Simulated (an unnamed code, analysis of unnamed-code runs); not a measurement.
## A defect in a sheet: F_O-Tl_H in monolayer AlHO2

We look for the structure, spin, formation energy and gap states of neutral F_O-Tl_H in monolayer AlHO2. Model: a cell of 96 host atoms with 1 O and 1 H taken out and 1 F and 1 Tl put in.

Calculated with the unnamed code; plane-wave PAW DFT, PBE; supercells relaxed in a periodic cell with vacuum, the primitive cell and the final single points with the Coulomb interaction cut along the normal.

### 1. The starting structure

The cell holds 96 atoms: 24 Al, 23 H, 47 O, 1 Tl and 1 F. Cell: a = 11.635 Å, b = 11.048 Å, c = 38.000 Å, α = 90.0°, β = 90.0°, γ = 90.0°. It derives from AlHO2 (AlHO2 monolayer (from Cmc2_1)), repeated 4×3×1. Vacuum lies along c. Nearest the centre at fractional (0.500, 0.481, 0.564): F38 at 0.47 Å, Tl35 at 0.51 Å, Al58 at 2.17 Å, Al34 at 2.17 Å, O39 at 2.87 Å, O63 at 2.87 Å, O14 at 2.95 Å, O62 at 2.95 Å.

The cell's shortest repeat is 11.0 Å.

### 2. The perfect sheet

One layer is cut from the bulk crystal and relaxed, atoms and in-plane cell, with the Coulomb interaction cut along the normal so that the layer doesn't feel its images.

Input file cell/input.yaml:

```yaml
crystal:
  lattice:
    - [2.876, 0.0, 0.0]
    - [0.0, 3.709, 0.0]
    - [0.0, 0.0, 29.625504]
  atoms:
    - { symbol: Al, position: [0.0, 0.0, 0.4724837] }
    - { symbol: Al, position: [0.5, 0.5, 0.5275163] }
    - { symbol: H, position: [1.0, 0.3696, 0.5949436] }
    - { symbol: H, position: [0.5, 0.8696, 0.4050564] }
    - { symbol: O, position: [1.0, 0.5187, 0.4834324] }
    - { symbol: O, position: [1.0, 0.5156, 0.5694931] }
    - { symbol: O, position: [0.5, 0.0187, 0.5165676] }
    - { symbol: O, position: [0.5, 0.0156, 0.4305069] }
  periodic: [true, true, false]
basis:
  ecutwfc: 420
  xc_grid: 2
hamiltonian:
  xc: pbe
  pseudopotentials: { kind: paw, paw: { folder: soft_1 } }
kpoints:
  mp_grid: { grid: [11, 9, 1] }
scf:
  occupations: { method: fermi_dirac, width: 0.02 }
  max_iter: 100
relax:
  f_tol: 0.005
  max_steps: 60
  cell: {}
output:
  forces: true
checkpoint:
  write: "../cell.run"
  compress: false
  write_wavefunctions: false
  write_every: 100000
```

The run is started by

```
> dft run input.yaml --threads 32 --pin off --max-ram 84787MiB --backend cuda --events-out ev --progress --plain --runs-dir out --max-vram 78GiB
```

Numbers of over 12 decimals in the logs are rounded to 6 here.

The program printed:

```text
Warning: crystal.periodic: the lattice vector that does not repeat stood 0.000° off the slab's normal, 29.626 Å along it as the deck builds it. The run solves the slab on a vector along the normal, 35 [...]
crystal.periodic: the lattice vector that does not repeat stood 0.000° off the slab's normal, 29.626 Å along it as the deck builds it. The run solves the slab on a vector along the normal, 35.051 Å lo [...]
Engine: dft, aarch64-unknown-linux-gnu
[...]
Pseudopotential: Al, paw, valence charge 3, recommended cutoff 420 eV (normal), soft_1/Al.paw
Pseudopotential: H, paw, valence charge 1, recommended cutoff 420 eV (normal), soft_1/H.paw
Pseudopotential: O, paw, valence charge 6, recommended cutoff 420 eV (normal), soft_1/O.paw
Functional definition: PBE
[...]
Crystal: 8 atoms, lattice volume = 373.892 Å³
[...]
SCF 1 converged in 9 iterations: F = -3384.272209 eV  dr2 = 4.03e-9
[...]
SCF 9 converged in 5 iterations: F = -3384.504184 eV  dr2 = 7.30e-8
[...]
SCF 11 converged in 7 iterations: F = -3384.505411 eV  dr2 = 2.87e-12
[...]
basis re-selected at this cell: Δ(F+E_penalty+E_count) = -3.816e-5 eV, ΔP = +0.000 N/m vs the last step (what re-selecting the basis moved, of the pressure what is left beyond the Pulay correction tha [...]
SCF converged after 7 iterations
[...]
Free energy (F): -3384.505438 eV
[...]
Fermi energy:    -3.541839 eV
--- Per-component energies (eV) ---
[...]
--- Forces (eV/Å), atoms counted from 1 ---
[...]
--- 2D stress c σ (N/m, compression-positive) ---
[...]
P = ½ c Tr σ = -0.0035 N/m
--- Band table (eV; the first three rows and the last of 30) ---
[...]
--- Relaxed structure (11 steps of the walk, 11 accepted, 2 SCFs on fresh bases) ---
[...]
```

It took 12 s on 1 × NVIDIA GB200 with 32 threads of Arm Neoverse V2, shared host; peak memory 1.1 GiB.

The in-plane vectors went from 2.876 and 3.709 Å, as in the bulk, to 2.909 and 3.683 Å; the layer is 5.33 Å thick between its outer atoms.

### 3. Does the sheet stay flat and symmetric?

The defect-free supercell is relaxed from atoms displaced by 0.08 Å at random. A buckling or a charge-density wave of the sheet itself would otherwise be counted to the defect.

Input file pristine.relax/input.yaml:

```yaml
crystal:
  lattice:
    - [11.6348042979, 0.0, 0.0]
    - [0.0, 11.0484533397, 0.0]
    - [0.0, 0.0, 17.0]
  atoms:
    - { symbol: Al, position: [0.0, 0.0096685982, 0.4499768477] }
    - { symbol: Al, position: [0.125, 0.1763352649, 0.5500231523] }
    - { symbol: H, position: [0.25, 0.1057785042, 0.6567163412] }
    - { symbol: H, position: [0.125, 0.2724451709, 0.3432836588] }
[... 86 atom lines left out ...]
    - { symbol: H, position: [1.0, 0.7724451709, 0.6567163412] }
    - { symbol: H, position: [0.875, 0.9391118376, 0.3432836588] }
    - { symbol: O, position: [1.0, 0.8424967545, 0.4707992389] }
    - { symbol: O, position: [1.0, 0.843356143, 0.6230592334] }
    - { symbol: O, position: [0.875, 0.6758300879, 0.5292007611] }
    - { symbol: O, position: [0.875, 0.6766894764, 0.3769407666] }
basis:
  ecutwfc: 420
  xc_grid: 2
hamiltonian:
  xc: pbe
  pseudopotentials: { kind: paw, paw: { folder: soft_1 } }
kpoints:
  mp_grid: { grid: [1, 1, 1] }
scf:
  occupations: { method: fermi_dirac, width: 0.01 }
  max_iter: 100
output:
  forces: true
relax:
  f_tol: 0.015
  max_steps: 100
  random_displacement: { amplitude: 0.08, seed: 4432 }
```

The program printed:

```text
[...]
Crystal: 96 atoms, lattice volume = 2185.292 Å³
Basis set: ecut = 420 eV, 42735 PW (Γ), exchange–correlation on 160×150×240 points (8 copies of the dense FFT grid, shifted against one another)
Bands: 288, of which v1, the nominal top of the filled ones, is band 192 counted from 1 (191 counted from 0)
[...]
k-points: 1
[...]
SCF 1 converged in 9 iterations: F = -40608.541448 eV  dr2 = 2.27e-6
[...]
relax step   1: F+E_penalty+E_count = -40608.54144803 eV  Δ(F+E_penalty+E_count) = +0.000e0 eV  max|allowed force component| = 7.892e0 eV/Å  Δτ_max = 0.0000 Å  (9 SCF iters, dr2 threshold 5.63e-6 eV,  [...]
[...]
SCF 5 converged in 7 iterations: F = -40613.983504 eV  dr2 = 2.08e-8
relax step   5: F+E_penalty+E_count = -40613.98350358 eV  Δ(F+E_penalty+E_count) = -1.413e-3 eV  max|allowed force component| = 3.198e-3 eV/Å  Δτ_max = 0.0338 Å  (7 SCF iters, accepted)
SCF converged after 7 iterations
[...]
```

It took 4 s on 1 × NVIDIA GB200 with 32 threads; peak memory 1.2 GiB.

At the zone centre alone the symmetric supercell lies within 1 meV an atom of the primitive cell's dense mesh.

It returns to the energy of the symmetric cell, so the symmetric sheet is kept as the host.

### 4. Band edges against the vacuum level

With the interaction cut along the normal, the potential far from the sheet is the zero of energy, so band edges and defect states of different cells share one scale, as long as a cell has no dipole along the normal.

Input file host/input.yaml:

```yaml
crystal:
  lattice:
    - [2.9087010745, 0.0, 0.0]
    - [0.0, 3.6828177799, 0.0]
    - [0.0, 0.0, 38.0]
  atoms:
    - { symbol: Al, position: [0.0, 0.0290057946, 0.4776212213] }
    - { symbol: Al, position: [0.5, 0.5290057946, 0.5223787787] }
    - { symbol: H, position: [1.0, 0.3173355127, 0.5701099421] }
    - { symbol: H, position: [0.5, 0.8173355127, 0.4298900579] }
    - { symbol: O, position: [1.0, 0.5274902636, 0.4869365016] }
    - { symbol: O, position: [1.0, 0.5300684291, 0.5550528149] }
    - { symbol: O, position: [0.5, 0.0274902636, 0.5130634984] }
    - { symbol: O, position: [0.5, 0.0300684291, 0.4449471851] }
  periodic: [true, true, false]
basis:
  ecutwfc: 420
  xc_grid: 2
hamiltonian:
  xc: pbe
  pseudopotentials: { kind: paw, paw: { folder: soft_1 } }
kpoints:
  mp_grid: { grid: [4, 3, 1] }
  band_path: { path: [VBM, CBM], npoints: 1 }
scf:
  occupations: { method: fixed }
  max_iter: 100
output:
  forces: true
  eigenvalues: true
  write_potential: true
  volumetric_format: npy
```

The program printed:

```text
[...]
Crystal: 8 atoms, lattice volume = 407.064 Å³
Basis set: ecut = 420 eV, 7915 PW (Γ), exchange–correlation on 40×50×512 points (8 copies of the dense FFT grid, shifted against one another)
Bands: 24, of which v1, the nominal top of the filled ones, is band 16 counted from 1 (15 counted from 0)
[...]
k-points: 6 of 12 (time reversal used)
[...]
SCF iter   8: F=—  HF=-3384.498575 eV  |F-HF|=—  |Δ(HF+E_count)|=   7.37e-7  Δρ=9.24e-6  dr2=1.53e-7  ethr=2.47e-8  ⟨swp⟩=2.0  Hψ=200  notcnv=0  defer=36
SCF iter   9: F=-3384.498575 eV  HF=-3384.498575 eV  |F-HF|=5.92e-9  |Δ(HF+E_count)|=   1.88e-7  Δρ=1.85e-6  dr2=9.00e-9  ethr=3.13e-10  ⟨swp⟩=29.7  Hψ=2202  notcnv=0
SCF 1 converged in 9 iterations: F = -3384.498575 eV  dr2 = 9.00e-9
[...]
WARN: The output density's exchange-correlation potential varies sharply where the density is thin. Do not read a vacuum level from v_tot or v_xc, or from such a field of the output density. On a cell [...]
SCF converged after 9 iterations
Free energy (F): -3384.498575 eV
[...]
Fermi energy:    -5.653325 eV
[...]
--- Forces (eV/Å), atoms counted from 1 ---
[...]
--- Band table (eV; the first three rows and the last of 6) ---
[...]
```

The job ended after 2.3 s (1 × NVIDIA GB200 with 32 threads; peak memory 1.3 GiB; 8.2 s of CPU time).

The band edges were searched for over the zone, on the density of this mesh. The valence top lies 5.65 eV and the conduction bottom 1.43 eV below the vacuum level: a gap of 4.23 eV.

(Continued in part 2 of 2.)

[Logs are printed without paths, hosts, clocks, repeated set-up lines and the standing remarks that a program may print on its own settings, such as how far it seeks lower states.]

[Hosts, paths, dates, database ids (printed as entryN), source tags and the programs' standing remarks are cut or masked in the printed files.]

[Maps of the electrostatic potential energy from the unnamed code leave out the sawtooth potential of an applied field or a dipole correction, so their vacuum need not be flat.]
